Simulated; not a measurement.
## Charge state 0 of V_Li in LiTaF6 (R-3)

How does the lattice of LiTaF6 (R-3) respond to V_Li at charge 0, and which states lie at the filling edge? The model is a cell of 64 host atoms with 1 Li taken out.

Program: an electronic-structure code. Level of theory: plane-wave PAW DFT, PBEsol and r2SCAN; relaxation and single points of a defect supercell. Results are calculated unless marked as measured.

**1. The starting structure**

The cell holds 63 atoms: 7 Li, 8 Ta and 48 F. Its edges and angles: a = 11.134 Å, b = 11.134 Å, c = 11.134 Å, α = 60.0°, β = 60.0°, γ = 60.0°. It derives from LiTaF6 (space group R-3). Nearest the centre at fractional (0.250, 0.750, 0.750): F30 at 2.03 Å, F31 at 2.03 Å, F28 at 2.03 Å, F29 at 2.03 Å, F26 at 2.03 Å, F27 at 2.03 Å, Ta49 at 3.94 Å, Ta2 at 3.94 Å.

As a file:

```xyz
63
Lattice="5.5634 3.2120 9.0934 -5.5634 3.2120 9.0934 0.0000 -6.4240 9.0934" Properties=species:S:1:pos:R:3 pbc="T T T"
Li    0.0000    0.0000    6.8200
Ta    0.0000    0.0000    0.0000
F     1.4170   -0.8578    7.9924
F    -1.4514   -0.7983    7.9924
F     0.0343    1.6561    7.9924
F    -1.4170    0.8578    5.6477
F     1.4514    0.7983    5.6477
F    -0.0343   -1.6561    5.6477
Li    0.0000   -3.2120   11.3667
Ta    0.0000   -3.2120    4.5467
F     1.4170   -4.0698   12.5391
F    -1.4514   -4.0103   12.5391
F     0.0343   -1.5559   12.5391
F    -1.4170   -2.3542   10.1944
F     1.4514   -2.4137   10.1944
F    -0.0343   -4.8681   10.1944
Li   -2.7817    1.6060   11.3667
Ta   -2.7817    1.6060    4.5467
F    -1.3646    0.7482   12.5391
F    -4.2331    0.8077   12.5391
F    -2.7474    3.2621   12.5391
F    -4.1987    2.4638   10.1944
F    -1.3303    2.4043   10.1944
F    -2.8160   -0.0501   10.1944
Ta   -2.7817   -1.6060    9.0934
F    -1.3646   -2.4638   17.0858
F    -4.2331   -2.4043   17.0858
F    -2.7474    0.0501   17.0858
F    -4.1987   -0.7482   14.7411
F    -1.3303   -0.8077   14.7411
F    -2.8160   -3.2621   14.7411
Li    2.7817    1.6060   11.3667
Ta    2.7817    1.6060    4.5467
F     4.1987    0.7482   12.5391
F     1.3303    0.8077   12.5391
F     2.8160    3.2621   12.5391
F     1.3646    2.4638   10.1944
F     4.2331    2.4043   10.1944
F     2.7474   -0.0501   10.1944
Li    2.7817   -1.6060   15.9134
Ta    2.7817   -1.6060    9.0934
F     4.1987   -2.4638   17.0858
F     1.3303   -2.4043   17.0858
F     2.8160    0.0501   17.0858
F     1.3646   -0.7482   14.7411
F     4.2331   -0.8077   14.7411
F     2.7474   -3.2621   14.7411
Li    0.0000    3.2120   15.9134
Ta    0.0000    3.2120    9.0934
F     1.4170    2.3542   17.0858
F    -1.4514    2.4137   17.0858
F     0.0343    4.8681   17.0858
F    -1.4170    4.0698   14.7411
F     1.4514    4.0103   14.7411
F    -0.0343    1.5559   14.7411
Li    0.0000    0.0000   20.4601
Ta    0.0000    0.0000   13.6401
F     1.4170   -0.8578   21.6325
F    -1.4514   -0.7983   21.6325
F     0.0343    1.6561   21.6325
F    -1.4170    0.8578   19.2878
F     1.4514    0.7983   19.2878
F    -0.0343   -1.6561   19.2878
```

Known beforehand: the electronic dielectric constant, 2.05, and the static one, 6.02, computed on the host (DFPT, PBEsol).

The cell's shortest repeat is 11.1 Å.

Spin is on, and the cell's moment is fixed at 1 μB.

**2. Relaxation, PBEsol**

Each atom starts 0.05 Å or so off its site in a random direction: a symmetric start keeps its symmetry, and would miss off-centre moves and Jahn–Teller distortions. Forces are taken at the zone centre alone. The electron count is odd, so at least one spin is unpaired; this run locks the moment at 1 μB.

File q0_M1.relax/input.yaml:

```yaml
crystal:
  lattice:
    - [2.78168807, 1.60600837, 4.54669953]
    - [-2.78168807, 1.60600837, 4.54669953]
    - [0.0, -3.21201669, 4.54669955]
  atoms:
    - { symbol: Li, position: [0.5, 0.5, 0.5] }
    - { symbol: Ta, position: [0.0, 0.0, 0.0] }
    - { symbol: F, position: [0.75164076, 0.24222292, 0.76398312] }
    - { symbol: F, position: [0.24222292, 0.76398312, 0.75164076] }
    - { symbol: F, position: [0.76398312, 0.75164076, 0.24222292] }
    - { symbol: F, position: [0.24835924, 0.75777708, 0.23601688] }
    - { symbol: F, position: [0.75777708, 0.23601688, 0.24835924] }
    - { symbol: F, position: [0.23601688, 0.24835924, 0.75777708] }
  supercell: [2, 2, 2]
  defects: [{ vacancy: 24 }]
basis:
  ecutwfc: 420
  xc_grid: 2
hamiltonian:
  xc: pbesol
kpoints:
  mp_grid: { grid: [1, 1, 1] }
magnetization:
  spin_polarized: true
  initial_magnetization: 1
  spin_locking: { lock_magnetization: hard }
scf:
  occupations: { method: fixed }
  max_iter: 100
output:
  forces: true
  charged_corrections: { epsilon: 2.05, static_epsilon: 6.02 }
relax:
  f_tol: 0.02
  max_steps: 80
  random_displacement: { amplitude: 0.05, seed: 4429 }
checkpoint:
  write: "../q0_M1.relax.run"
  compress: false
  write_wavefunctions: true
  write_every: 100000
```

Started as:

```console
> dft run input.yaml --threads 4 --pin off --max-ram 6594MiB --backend cpu --events-out ev --progress --plain --runs-dir out
```

Numbers of over 12 decimals in the logs are rounded to 6 here.

The program printed:

```text
[... repeated set-up lines and file paths are left out, and long positions are rounded to six places ...]
Engine: dft, aarch64-unknown-linux-gnu
Pseudopotentials: kind: paw
Pseudopotential: Li, paw, valence charge 3, recommended cutoff 420 eV (normal), Li.paw
Pseudopotential: Ta, paw, valence charge 13, recommended cutoff 420 eV (normal), Ta.paw
Pseudopotential: F, paw, valence charge 7, recommended cutoff 420 eV (normal), F.paw
Functional definition: PBEsol
  exchange = pbesol_x
  correlation = pbesol_c
Crystal: 63 atoms, lattice volume = 974.976 Å³
Basis set: ecut = 420 eV, 19063 PW (Γ), exchange–correlation on 150×150×150 points (8 copies of the dense FFT grid, shifted against one another)
Bands: 294, of which v1, the nominal top of the filled ones, is band 231 counted from 1 (230 counted from 0)
Symmetry: 1 space group operations
k-points: 1
Non-local potential: Li, projectors of the file, l = 0: 3, l = 1: 2, l = 2: 1
Non-local potential: Ta, projectors of the file, l = 0: 3, l = 1: 2, l = 2: 2, l = 3: 1
Non-local potential: F, projectors of the file, l = 0: 2, l = 1: 2, l = 2: 1
PAW form: soft (Blöchl's): semilocal exchange-correlation on the pseudo side does not see the compensation charge
PAW frozen core: Ta, regenerated for the run's functional, and the local potential with it (the file was generated under x = pbe(κ = 0.804, μ = 0.219515), c = pbe(β = 0.066725))
PAW frozen core: F, regenerated for the run's functional, and the local potential with it (the file was generated under x = pbe(κ = 0.804, μ = 0.219515), c = pbe(β = 0.066725))
PAW one-centre angular grid: Li, 110 points (default); XC on 64 Gauss nodes
PAW one-centre angular grid: Ta, 590 points (default); XC on 64 Gauss nodes
PAW one-centre angular grid: F, 110 points (default); XC on 64 Gauss nodes
Initial density: superposition of atomic densities (chi_scale 0.1, normalization cell, long waves kept (reshape's long-wave potential 0.24 eV rms))
Starting moments: Σ|m| = 1 μB on 63 of 63 sites
Initial wavefunctions: pseudopotential atomic-orbital guess
Functional: x = pbesol(κ = 0.804, μ = 0.123457), c = pbesol(β = 0.046)
SCF iter   1: F=—  HF=-118376.265252 eV  |F-HF|=—  |Δ(HF+E_count)|=         —  Δρ=4.19e-2 (↑3.62e-2 ↓4.19e-2)  dr2=8.33e1  dr2_m=5.44e-1  M=1.000 μB ∫|m|=1.090 μB  β_m=0.30  ethr=3.10e-3  ⟨swp⟩=5.0  Hψ=1768  notcnv=0  defer=112
preconditioner: auto → Resta (q_TF=auto, 2.408 Å⁻¹)  ε∞=3.6  [insulator: Δε(μ)=0.014 eV  Ē_g=14.480 eV  n_scr=258 (ndim 8)  ℏωp=23.3 eV  f_vac=0.210  ε∞_Penn≈3.6]
spin=Collinear: Resta preconditioning applied to the charge; magnetization (m = ρ↑ − ρ↓) channel mixes plain (no charge-response kernel on spin).
SCF iter   2: F=—  HF=-118362.844033 eV  |F-HF|=—  |Δ(HF+E_count)|=    1.34e1  Δρ=2.20e-2 (↑1.77e-2 ↓2.20e-2)  dr2=1.51e1  dr2_m=3.50e-1  M=1.000 μB ∫|m|=1.118 μB  β_m=0.35  ethr=3.10e-3  ⟨swp⟩=3.0  Hψ=1069  notcnv=0  defer=111
SCF iter   3: F=—  HF=-118360.369070 eV  |F-HF|=—  |Δ(HF+E_count)|=    2.47e0  Δρ=1.97e-2 (↑1.06e-2 ↓1.97e-2)  dr2=8.08e0  dr2_m=4.86e-1  M=1.000 μB ∫|m|=1.140 μB  β_m=0.37  ethr=3.10e-3  ⟨swp⟩=2.0  Hψ=923  notcnv=0  defer=116
SCF iter   4: F=—  HF=-118359.490097 eV  |F-HF|=—  |Δ(HF+E_count)|=   8.79e-1  Δρ=1.64e-2 (↑6.12e-3 ↓1.64e-2)  dr2=3.85e0  dr2_m=4.43e-1  M=1.000 μB ∫|m|=1.173 μB  β_m=0.38  ethr=1.75e-3  ⟨swp⟩=3.5  Hψ=1421  notcnv=0  defer=108
SCF iter   5: F=—  HF=-118359.280204 eV  |F-HF|=—  |Δ(HF+E_count)|=   2.10e-1  Δρ=1.91e-2 (↑4.25e-3 ↓1.91e-2)  dr2=4.72e0  dr2_m=6.55e-1  M=1.000 μB ∫|m|=1.189 μB  β_m=0.32  ethr=8.36e-4  ⟨swp⟩=2.0  Hψ=808  notcnv=0  defer=123
SCF iter   6: F=—  HF=-118358.978164 eV  |F-HF|=—  |Δ(HF+E_count)|=   3.02e-1  Δρ=9.70e-3 (↑2.48e-3 ↓9.70e-3)  dr2=1.07e0  dr2_m=2.06e-1  M=1.000 μB ∫|m|=1.175 μB  β_m=0.36  ethr=8.36e-4  ⟨swp⟩=2.0  Hψ=624  notcnv=0  defer=121
SCF iter   7: F=—  HF=-118359.075112 eV  |F-HF|=—  |Δ(HF+E_count)|=   9.69e-2  Δρ=1.35e-2 (↑2.02e-3 ↓1.35e-2)  dr2=2.16e0  dr2_m=3.62e-1  M=1.000 μB ∫|m|=1.191 μB  β_m=0.32  ethr=2.33e-4  ⟨swp⟩=2.0  Hψ=530  notcnv=0  defer=122
SCF iter   8: F=—  HF=-118359.028572 eV  |F-HF|=—  |Δ(HF+E_count)|=   4.65e-2  Δρ=1.20e-2 (↑1.27e-3 ↓1.20e-2)  dr2=1.19e0  dr2_m=3.07e-1  M=1.000 μB ∫|m|=1.182 μB  β_m=0.41  ethr=2.33e-4  ⟨swp⟩=2.0  Hψ=493  notcnv=0  defer=122
SCF iter   9: F=—  HF=-118359.033066 eV  |F-HF|=—  |Δ(HF+E_count)|=   4.49e-3  Δρ=1.03e-2 (↑1.18e-3 ↓1.03e-2)  dr2=1.02e0  dr2_m=2.29e-1  M=1.000 μB ∫|m|=1.190 μB  β_m=0.40  ethr=2.33e-4  ⟨swp⟩=1.5  Hψ=487  notcnv=0  defer=117
SCF iter  10: F=—  HF=-118359.080210 eV  |F-HF|=—  |Δ(HF+E_count)|=   4.71e-2  Δρ=1.26e-2 (↑1.61e-3 ↓1.26e-2)  dr2=1.92e0  dr2_m=3.23e-1  M=1.000 μB ∫|m|=1.190 μB  β_m=0.31  ethr=2.22e-4  ⟨swp⟩=2.0  Hψ=582  notcnv=0  defer=114
SCF iter  11: F=—  HF=-118359.051352 eV  |F-HF|=—  |Δ(HF+E_count)|=   2.89e-2  Δρ=8.19e-3 (↑1.28e-3 ↓8.19e-3)  dr2=6.00e-1  dr2_m=1.47e-1  M=1.000 μB ∫|m|=1.176 μB  β_m=0.30  ethr=2.22e-4  ⟨swp⟩=1.5  Hψ=547  notcnv=0  defer=109
SCF iter  12: F=—  HF=-118359.054812 eV  |F-HF|=—  |Δ(HF+E_count)|=   3.46e-3  Δρ=9.29e-3 (↑8.41e-4 ↓9.29e-3)  dr2=8.28e-1  dr2_m=1.89e-1  M=1.000 μB ∫|m|=1.181 μB  β_m=0.27  ethr=1.30e-4  ⟨swp⟩=1.5  Hψ=490  notcnv=0  defer=112
SCF iter  13: F=—  HF=-118359.052562 eV  |F-HF|=—  |Δ(HF+E_count)|=   2.25e-3  Δρ=7.91e-3 (↑3.69e-4 ↓7.91e-3)  dr2=4.90e-1  dr2_m=1.38e-1  M=1.000 μB ∫|m|=1.171 μB  β_m=0.39  ethr=1.30e-4  ⟨swp⟩=1.5  Hψ=490  notcnv=0  defer=106
SCF iter  14: F=—  HF=-118359.060312 eV  |F-HF|=—  |Δ(HF+E_count)|=   7.75e-3  Δρ=7.76e-3 (↑3.46e-4 ↓7.76e-3)  dr2=4.90e-1  dr2_m=1.33e-1  M=1.000 μB ∫|m|=1.182 μB  β_m=0.30  ethr=1.06e-4  ⟨swp⟩=1.5  Hψ=490  notcnv=0  defer=103
SCF iter  15: F=—  HF=-118359.062162 eV  |F-HF|=—  |Δ(HF+E_count)|=   1.85e-3  Δρ=8.98e-3 (↑2.73e-4 ↓8.98e-3)  dr2=8.42e-1  dr2_m=1.78e-1  M=1.000 μB ∫|m|=1.190 μB  β_m=0.24  ethr=1.06e-4  ⟨swp⟩=1.0  Hψ=489  notcnv=0  defer=102
SCF iter  16: F=—  HF=-118359.055742 eV  |F-HF|=—  |Δ(HF+E_count)|=   6.42e-3  Δρ=6.84e-3 (↑2.54e-4 ↓6.84e-3)  dr2=3.92e-1  dr2_m=1.04e-1  M=1.000 μB ∫|m|=1.171 μB  β_m=0.20  ethr=1.06e-4  ⟨swp⟩=1.0  Hψ=489  notcnv=0  defer=102
SCF iter  17: F=—  HF=-118359.055216 eV  |F-HF|=—  |Δ(HF+E_count)|=   5.26e-4  Δρ=4.19e-3 (↑1.88e-4 ↓4.19e-3)  dr2=1.24e-1  dr2_m=3.96e-2  M=1.000 μB ∫|m|=1.157 μB  β_m=0.13  ethr=8.50e-5  ⟨swp⟩=1.0  Hψ=489  notcnv=0  defer=100
SCF iter  18: F=—  HF=-118359.056167 eV  |F-HF|=—  |Δ(HF+E_count)|=   9.50e-4  Δρ=6.01e-3 (↑1.70e-4 ↓6.01e-3)  dr2=2.93e-1  dr2_m=8.09e-2  M=1.000 μB ∫|m|=1.165 μB  β_m=0.05  ethr=2.70e-5  ⟨swp⟩=1.0  Hψ=489  notcnv=0  defer=103  recentre
[...]
SCF iter  53: F=—  HF=-118360.049806 eV  |F-HF|=—  |Δ(HF+E_count)|=   1.13e-7  Δρ=3.59e-5 (↑9.47e-7 ↓3.59e-5)  dr2=1.12e-5  dr2_m=2.84e-6  M=1.000 μB ∫|m|=1.157 μB  β_m=0.29  ethr=4.98e-10  ⟨swp⟩=1.5  Hψ=492  notcnv=0  defer=97  recentre
SCF iter  54: F=—  HF=-118360.049806 eV  |F-HF|=—  |Δ(HF+E_count)|=   4.49e-8  Δρ=2.13e-5 (↑6.73e-7 ↓2.13e-5)  dr2=3.45e-6  dr2_m=1.03e-6  M=1.000 μB ∫|m|=1.157 μB  β_m=0.17  ethr=4.98e-10  ⟨swp⟩=1.5  Hψ=519  notcnv=0  defer=97
SCF iter  55: F=—  HF=-118360.049806 eV  |F-HF|=—  |Δ(HF+E_count)|=   1.16e-9  Δρ=5.85e-6 (↑3.46e-7 ↓5.85e-6)  dr2=2.85e-7  dr2_m=7.31e-8  M=1.000 μB ∫|m|=1.157 μB  β_m=0.18  ethr=4.98e-10  ⟨swp⟩=1.0  Hψ=491  notcnv=0  defer=97
iter 56 did not close the SCF: its close was put off for a magnetic moment that had not settled (scf_convergence_deferred on its scf_iter line)
SCF iter  56: F=-118360.049806 eV  HF=-118360.049806 eV  |F-HF|=7.61e-9  |Δ(HF+E_count)|=   2.71e-9  Δρ=1.91e-6 (↑2.73e-7 ↓1.91e-6)  dr2=1.99e-8  dr2_m=8.15e-9  M=1.000 μB ∫|m|=1.157 μB  β_m=0.28  ethr=2.17e-11  ⟨swp⟩=1.5  Hψ=1235  notcnv=0
iter 57 did not close the SCF: its close was put off for a magnetic moment that had not settled (scf_convergence_deferred on its scf_iter line)
SCF iter  57: F=-118360.049806 eV  HF=-118360.049806 eV  |F-HF|=2.99e-8  |Δ(HF+E_count)|=   3.59e-9  Δρ=2.01e-6 (↑1.48e-7 ↓2.01e-6)  dr2=3.71e-8  dr2_m=9.54e-9  M=1.000 μB ∫|m|=1.157 μB  β_m=0.33  ethr=4.33e-12  ⟨swp⟩=1.0  Hψ=1248  notcnv=0
iter 58 did not close the SCF: its close was put off for a magnetic moment that had not settled (scf_convergence_deferred on its scf_iter line)
SCF iter  58: F=-118360.049806 eV  HF=-118360.049806 eV  |F-HF|=5.21e-8  |Δ(HF+E_count)|=  6.98e-10  Δρ=2.61e-6 (↑8.95e-8 ↓2.61e-6)  dr2=6.22e-8  dr2_m=1.54e-8  M=1.000 μB ∫|m|=1.157 μB  β_m=0.42  ethr=4.33e-12  ⟨swp⟩=1.0  Hψ=1087  notcnv=0
iter 59 did not close the SCF: its close was put off for a magnetic moment that had not settled (scf_convergence_deferred on its scf_iter line)
SCF iter  59: F=-118360.049806 eV  HF=-118360.049806 eV  |F-HF|=2.46e-9  |Δ(HF+E_count)|=  1.46e-11  Δρ=5.44e-7 (↑7.14e-8 ↓5.44e-7)  dr2=3.06e-9  dr2_m=6.84e-10  M=1.000 μB ∫|m|=1.157 μB  β_m=0.41  ethr=4.33e-12  ⟨swp⟩=1.0  Hψ=1087  notcnv=0
iter 60 did not close the SCF: its close was put off for a magnetic moment that had not settled (scf_convergence_deferred on its scf_iter line)
SCF iter  60: F=-118360.049806 eV  HF=-118360.049806 eV  |F-HF|=5.76e-9  |Δ(HF+E_count)|=  8.73e-11  Δρ=8.70e-7 (↑3.43e-8 ↓8.70e-7)  dr2=6.86e-9  dr2_m=1.70e-9  M=1.000 μB ∫|m|=1.157 μB  β_m=0.42  ethr=1.00e-12  ⟨swp⟩=1.0  Hψ=1087  notcnv=0  recentre
iter 61 did not close the SCF: its close was put off for a magnetic moment that had not settled (scf_convergence_deferred on its scf_iter line)
SCF iter  61: F=-118360.049806 eV  HF=-118360.049806 eV  |F-HF|=2.15e-9  |Δ(HF+E_count)|=  2.91e-11  Δρ=5.19e-7 (↑3.12e-8 ↓5.19e-7)  dr2=2.54e-9  dr2_m=5.89e-10  M=1.000 μB ∫|m|=1.157 μB  β_m=0.32  ethr=1.00e-12  ⟨swp⟩=1.0  Hψ=1087  notcnv=0
iter 62 did not close the SCF: its close was put off for a magnetic moment that had not settled (scf_convergence_deferred on its scf_iter line)
SCF iter  62: F=-118360.049806 eV  HF=-118360.049806 eV  |F-HF|=3.14e-9  |Δ(HF+E_count)|=  2.91e-11  Δρ=6.38e-7 (↑1.93e-8 ↓6.38e-7)  dr2=3.74e-9  dr2_m=9.12e-10  M=1.000 μB ∫|m|=1.157 μB  β_m=0.23  ethr=1.00e-12  ⟨swp⟩=1.0  Hψ=1087  notcnv=0
SCF iter  63: F=-118360.049806 eV  HF=-118360.049806 eV  |F-HF|=1.66e-9  |Δ(HF+E_count)|=    0.00e0  Δρ=4.48e-7 (↑9.98e-9 ↓4.48e-7)  dr2=1.89e-9  dr2_m=4.43e-10  M=1.000 μB ∫|m|=1.157 μB  ethr=1.00e-12  ⟨swp⟩=1.0  Hψ=1087  notcnv=0
SCF 5 converged in 63 iterations: F = -118360.049806 eV  dr2 = 1.89e-9
relax step   5: F+E_penalty+E_count = -118360.04980613 eV  Δ(F+E_penalty+E_count) = -1.101e-3 eV  max|allowed force component| = 7.463e-3 eV/Å  Δτ_max = 0.0221 Å  (63 SCF iters, accepted)
NSCF: frozen V_eff on 1 k-points
the band table was solved once a step of the walk had ended and its energy, with any forces and stress, was formed, with the checks that follow a solve (2497 applications of the Hamiltonian). They found nothing against the state; [...]
SCF converged after 63 iterations
Stability checked in part: among states of this total moment the steps that led to this state did not find it unstable. No probe was made; neither looks for a lower state of another moment (fixed_total_moment; see scf.lower_state_search)
Magnetization: 1.0000 μB (231.0000 up, 230.0000 down)
Absolute magnetization: 1.1584 μB (∫|ρ↑−ρ↓|, with the PAW one-centre terms)
Spin contamination: 0.0005 ħ² per cell (⟨S²⟩ above its minimum at these occupations)
Per-site moments (μB) at R_I (Å): [(-0.000113083, 0.834577), (-0.00309457, 0.770183), (0.018730, 0.788122), [... 60 left out ...]
Free energy (F): -118360.049806 eV
Harris-Foulkes:  -118360.049806 eV  (|F-HF|=1.66e-9)
Internal energy: -118360.049806 eV  (E = F + TS)
E sigma→0 (E₀):  -118360.049806 eV
Fermi energy:    -1.023416 (↑ -1.093752, ↓ -1.023416) eV
--- Per-component energies (eV) ---
  E_band       = -6034.814777
  E_kinetic    = 12901.283958
  E_local      = -47672.412420  (includes V_loc(G=0)·N_el)
  E_nonlocal   = 3444.146380
  E_hartree    = 17997.936532
  E_xc         = -5548.543088
  E_vxc        = -6544.709723  (∫ρ·V_xc dr)
  E_paw        = -75611.216452  (= ΣΔE_a)
  E_vpaw       = -4159.095195  (= ΣTr[D̂ρ^β])
  E_aug_tail   = 0.099131  (compensation charges beyond the density's cutoff)
  E_ewald      = -23875.090265
  E_core_change = 3.746418  (= ΣΔE_core)
  E_smearing   = -0.000000  (= −TS)
  E_closure    = -0.000000  (closes the sum)
  Σ components = -118360.049806   (vs F -118360.049806, Δ=0.00e0)
--- Forces (eV/Å), atoms counted from 1 ---
  atom   1  Li     0.00039010     0.00039729    -0.00048123
  atom   2  Ta     0.00449973     0.00143834     0.00192550
  [... 23 atoms left out ...]
  atom  26  F     -0.00077313    -0.00198849    -0.00173736
  atom  27  F     -0.00229039    -0.00064463     0.00096225
  atom  28  F      0.00262836    -0.00116562    -0.00076619
  atom  29  F      0.00106295     0.00205109     0.00164225
  atom  30  F      0.00170097    -0.00028914    -0.00155226
  atom  31  F     -0.00230017     0.00263492     0.00059226
  [... 9 atoms left out ...]
  atom  41  Ta     0.00109749     0.00266613     0.00343138
  [... 7 atoms left out ...]
  atom  49  Ta    -0.00100500     0.00033779     0.00279836
  [... 7 atoms left out ...]
  atom  57  Ta    -0.00536166     0.00072123     0.00027673
  [... 6 atoms left out ...]
  max |Σ_I F_I| component: 8.77e-6 eV/Å
--- Band table (eV) ---
  k-point 0 ↑: bands = ["-67.2332", "-67.2316", "-67.1707", "-67.1707", [... 286 left out ...] "12.2342", "12.2358", "12.2395", "12.3819"]
  k-point 0 ↓: bands = ["-67.2332", "-67.2316", "-67.1742", "-67.1742", [... 286 left out ...] "12.2436", "12.2455", "12.2478", "12.3908"]
--- Relaxed structure (5 steps of the walk, 5 accepted, 0 SCFs on fresh bases) ---
  F+E_penalty+E_count = -118360.04980613 eV   max|allowed force component| = 7.463e-3 eV/Å
  atoms:
    - { symbol: Li, position: [0.249730, 0.251013, 0.249155] }
    - { symbol: Ta, position: [0.000196, 0.001122, -0.001577] }
    [... 23 atoms left out ...]
    - { symbol: F, position: [0.373153, 0.617424, 0.888482] }
    - { symbol: F, position: [0.121280, 0.889612, 0.872928] }
    - { symbol: F, position: [0.391507, 0.872180, 0.617717] }
    - { symbol: F, position: [0.126167, 0.884701, 0.609869] }
    - { symbol: F, position: [0.378500, 0.612286, 0.625315] }
    - { symbol: F, position: [0.107944, 0.629846, 0.880550] }
    [... 9 atoms left out ...]
    - { symbol: Ta, position: [0.500166, 0.000280, 0.499205] }
    [... 7 atoms left out ...]
    - { symbol: Ta, position: [0.499186, 0.500986, -0.000586] }
    [... 7 atoms left out ...]
    - { symbol: Ta, position: [0.499453, 0.500815, 0.499778] }
    [... 6 atoms left out ...]
```

Run time: 5 min. Hardware: 4 threads of Arm Neoverse V2, shared host; peak memory 1.9 GiB; 20 min of CPU time.

Relaxation path:

```tsv
step	energy less that of the first step (eV)	largest force component (eV/Å)
1	0.0000	3.2033
2	-0.8292	1.3612
3	-0.9823	0.1416
4	-0.9893	0.0387
5	-0.9904	0.0075
```

The atoms that moved most (Å, from the sites as typed, ahead of the random displacement, the mean shift of all atoms taken out):

```tsv
atom	dx	dy	dz	length
F31	-0.080	-0.033	-0.024	0.090
F28	0.080	0.033	0.023	0.090
F26	0.013	-0.070	0.002	0.071
F29	-0.014	0.069	-0.002	0.071
F58	-0.008	-0.055	-0.042	0.069
F8	-0.047	0.035	-0.036	0.069
F51	0.001	0.062	0.030	0.069
F5	0.046	-0.035	0.035	0.068
```

The largest force component ends at 0.0075 eV/Å, within the tolerance of 0.02 eV/Å. The energy fell by 0.99 eV, counted from the randomly displaced start.

The atoms nearest to the centre after the run:

```tsv
atom	distance (Å)
F26	2.061
F30	2.067
F31	2.067
F27	2.069
F28	2.078
F29	2.080
Ta49	3.924
Ta18	3.927
Ta57	3.930
Ta2	3.932
Ta41	3.939
Ta10	3.943
```

(Part 1 of 2 ends here.)

[Logs are printed without paths, hosts, clocks, repeated set-up lines and the standing remarks that a program may print on its own settings, such as how far it seeks lower states.]

[Hosts, paths, dates, database ids (printed as entryN), source tags and the programs' standing remarks are cut or masked in the printed files.]

[A defect's name tells the site on which it was built; relaxed atoms can leave that site.]

[For some hosts the program warned that the k-mesh of the response run may be too coarse for force constants and the static dielectric constant; such warnings are not shown here.]
